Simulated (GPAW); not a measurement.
# Cost against accuracy in the optics of NaFeN, part 2 of 2

Aim: to see which settings the spectrum of NaFeN depends on, and what each costs.

GPAW 26.7.0; DFT, RPBE, plane-wave PAW (GPAW data sets), scalar-relativistic, RPA, optical limit.

So far, electronic dielectric constant ε∞, mean over x, y and z (by symmetry where fewer were run): step 4 (dielectric function, RPA) 20.5.

**8. Coarser mesh, 6×6×6**

A change of the response mesh tests the sum over the zone.

This step: DFT, RPBE, plane-wave PAW (GPAW data sets), scalar-relativistic, bands at fixed density (GPAW 26.7.0).

File nscf.py:

```python
from ase.dft.bandgap import bandgap
from gpaw import GPAW, FermiDirac

calc = GPAW('gs.gpw').fixed_density(kpts={'size': (6, 6, 6), 'gamma': True}, nbands=52, convergence={'bands': 46},
                                    occupations=FermiDirac(0.001), txt='nscf.txt')
print('gap (eV)', bandgap(calc, output=None)[0])
print('direct gap (eV)', bandgap(calc, direct=True, output=None)[0])
print('top band over the Fermi level (eV)', min(calc.get_eigenvalues(kpt=k)[45] for k in range(len(calc.get_ibz_k_points()))) - calc.get_fermi_level())
calc.write('full.gpw', mode='all')
```

Launch:

```sh
OMP_NUM_THREADS=1 python nscf.py
```

Numbers of over 12 decimals in the logs are rounded to 6 here.

What it wrote:

```text
Diagonalizing LCAO Hamiltonian
Converting LCAO to pw mode
convergence criteria:
- Maximum integral of absolute [eigenst]ate change: 4e-08 eV^2 / valence electron
maximum number of iterations: 150

SCF iterations
|iter     |      energy | eigst |  dens |  magmom |
|iter:   1||             | +2.60 |       |  +0.0003|
|iter:   2||             | +1.49 |       |  +0.0003|
|iter:   3||             | +0.38 |       |  +0.0003|
[...]
|iter:  14||             | -6.94 |       |  +0.0003|
|iter:  15||             | -7.26 |       |  +0.0003|
|iter:  16||             | -7.51c|       |  +0.0003|
SCF steps: 16
  __  _  _
 | _ |_)|_||  |
 |__||  | ||/\| - 26.7.0

Versions:
  Python: 3.12.14
  ASE:    3.29.0
  Numpy:  2.5.5
  Scipy:  1.18.1
  Libxc:  7.0.0

Input parameters:
  mode=PW(ecut=400.0),
  convergence={'bands': 46},
  gpts=array([14, 14, 45]),
  kpts=MonkhorstPack(size=(6, 6, 6), gamma=True),
  maxiter=150,
  nbands=52,
  occupations=Occupations(name='fermi-dirac', width=0.001, fixmagmom=False),
  parallel={},
  xc=XC(name='RPBE')

--- standard output ---
gap (eV) 0.350433
direct gap (eV) 0.697141
top band over the Fermi level (eV) 19.513186
```

Elapsed: 89 s, on 1 thread of Intel Xeon Platinum 8375C at 2.90GHz (Ice Lake), shared host; peak memory 0.26 GiB.

Against step 3 (now k-mesh 6×6×6), the gap on the k-mesh stays at 0.35 eV.

**9. Dielectric function on the coarser mesh, 6×6×6**

This step: DFT, RPBE, plane-wave PAW (GPAW data sets), scalar-relativistic, RPA, optical limit (GPAW 26.7.0).

File df.py:

```python
from gpaw.response.df import DielectricFunction

df = DielectricFunction('full.gpw', frequencies={'type': 'nonlinear', 'domega0': 0.03, 'omega2': 8},
                        ecut=50,
                        eta=0.1,
                        nbands=46,
                        txt='df.txt')
for direction in ['x']:
    df.get_dielectric_function(xc='RPA', direction=direction, filename=f'df_{direction}.csv')
```

Launch:

```sh
OMP_NUM_THREADS=1 python df.py
```

What it wrote:

```text
Using integrator: PointIntegrator
NonLinearFrequencyDescriptor(from 0.000 to 49.084 eV, 463 points)
Nonperiodic BCs:  [False False False]
Using integrator: PointIntegrator
NonLinearFrequencyDescriptor(from 0.000 to 49.084 eV, 463 points)
Nonperiodic BCs:  [False False False]

Calculating chi0 body with:
    Ground state adapter containing:
    Number of spins: 2
    Number of kpoints: 216
    Number of irreducible kpoints: 34
    Number of completely occupied states: 20
    Number of partially occupied states: 20

    Linear response parametrization:
    q_c: [0.0, 0.0, 0.0]
[...]
Calculating chi0 optical extensions with:
    Ground state adapter containing:
    Number of spins: 2
    Number of kpoints: 216
    Number of irreducible kpoints: 34
    Number of completely occupied states: 20
    Number of partially occupied states: 20

    Linear response parametrization:
    Number of frequency points: 463
    Planewave cutoff: 50.0
    Number of bands: 46
    Number of planewaves: 65
    Broadening (eta): 0.1
Integrating chi0 head and wings.

Symmetries of q_c:
    Direct symmetries (Uq -> q): 6
    Indirect symmetries (TUq -> q): 6
In total 12 allowed symmetries.

34 groups of equivalent kpoints. 84.259259% reduction.

Integral kind: spectral function wings
```

The job ended after 15 s (1 thread; peak memory 0.35 GiB).

Read-outs, printed or worked out from the files:

| Property | Result |
| --- | --- |
| electronic dielectric constant ε∞ along x | 28.48 |

The sum runs over mesh points 0.41 Å⁻¹ apart with no interpolation, so peaks are partly noise of the mesh; over so small a direct gap single mesh points weigh heavily, so ε∞, n and their changes from run to run can be far off.

The Im ε has structure finer than the step of the table below, so its rows give means over 1 eV, whole bins alone (the curve runs from 0 to 19.4 eV). Peaks (eV: height): base run 1.7: 43.3; dielectric function on the coarser mesh, 6×6×6 0.7: 20.4, 1.7: 61.4.

The runs together. The Im ε by photon energy; means over each step:

| photon energy (eV) | base run | dielectric function on the coarser mesh, 6×6×6 |
| --- | --- | --- |
| 1 | 18.3 | 14.1 |
| 2 | 32.4 | 34.3 |
| 3 | 11.6 | 12.0 |
| 4 | 4.53 | 4.61 |
| 5 | 2.74 | 2.69 |
| 6 | 3.13 | 3.14 |
| 7 | 2.78 | 2.68 |
| 8 | 2.39 | 2.55 |
| 9 | 1.01 | 1.05 |
| 10 | 0.698 | 0.611 |
| 11 | 1.11 | 1.14 |
| 12 | 1.22 | 1.21 |
| 13 | 0.873 | 0.950 |
| 14 | 0.759 | 0.661 |
| 15 | 1.04 | 1.07 |
| 16 | 1.05 | 1.05 |
| 17 | 0.937 | 0.974 |
| 18 | 0.630 | 0.603 |

ε∞ along x goes from 28.1 to 28.5, in 40 % of the base run's time with the bands' step included (this step alone took 15 s, against 34 s). The two runs hold different numbers of directions, so their times don't compare closely.

**10. Cost and result**

Missteps, static runs and runs along another axis are left out of this table.

Times include the step that made the bands; memory is that of the last step alone.

Times are for 1 thread of Intel Xeon Platinum 8375C at 2.90GHz (Ice Lake), shared host. The runs compared:

```csv
no.,run,electronic dielectric constant ε∞ along x,time,memory (GiB)
1,"dielectric function, RPA",28.06,4.4 min,0.37
2,"broadening, 0.5 eV",25.56,4.4 min,0.38
3,scissors of 1.5 eV,15.72,4.4 min,0.38
4,"dielectric function on the coarser mesh, 6×6×6",28.48,1.7 min,0.35
```

**11. Summary of results**

| Property | Result |
| --- | --- |
| electronic dielectric constant ε∞, mean over x, y and z (by symmetry where fewer were run) (RPA) | 20.5 |

**Reading.** ε∞, missteps apart, moves most in “scissors of 1.5 eV, E ∥ x” (-44 %), “broadening, 0.5 eV, E ∥ x” (-9 %) and “dielectric function on the coarser mesh, 6×6×6, E ∥ x” (+2 %). On the mesh the gap is 0.35 eV and the least direct gap 0.70 eV, so on this mesh the band edges lie at different points. Across the runs of step 10 the electronic dielectric constant ε∞ along x runs from 15.7 (scissors of 1.5 eV) to 28.5 (dielectric function on the coarser mesh, 6×6×6), while the wall time spans a factor of 2.6. Excitons and phonon-assisted transitions are missing; RPBE gaps are as a rule too small, which pulls the onset down and ε∞ up. The magnetic state comes from one start and need not be the lowest. The curves end at 19 eV, about where the summed bands run out. In this version of GPAW the matrix elements of the optical limit are incomplete, which can lower ε − 1 by up to a tenth where first-row anions or d states rule, and shift it by more in d metals. In the base run the sum runs over mesh points 0.20 Å⁻¹ apart with no interpolation, so peaks are partly noise of the mesh; over so small a direct gap single mesh points weigh heavily, so ε∞, n and their changes from run to run can be far off.

[Machine, clock and banner lines and Python warnings are left out of the logs.]

[Logs are printed without paths, hosts, clocks, repeated set-up lines and the standing remarks that a program may print on its own settings, such as how far it seeks lower states.]

[Hosts, paths, dates, database ids (printed as entryN), source tags and the programs' standing remarks are cut or masked in the printed files.]
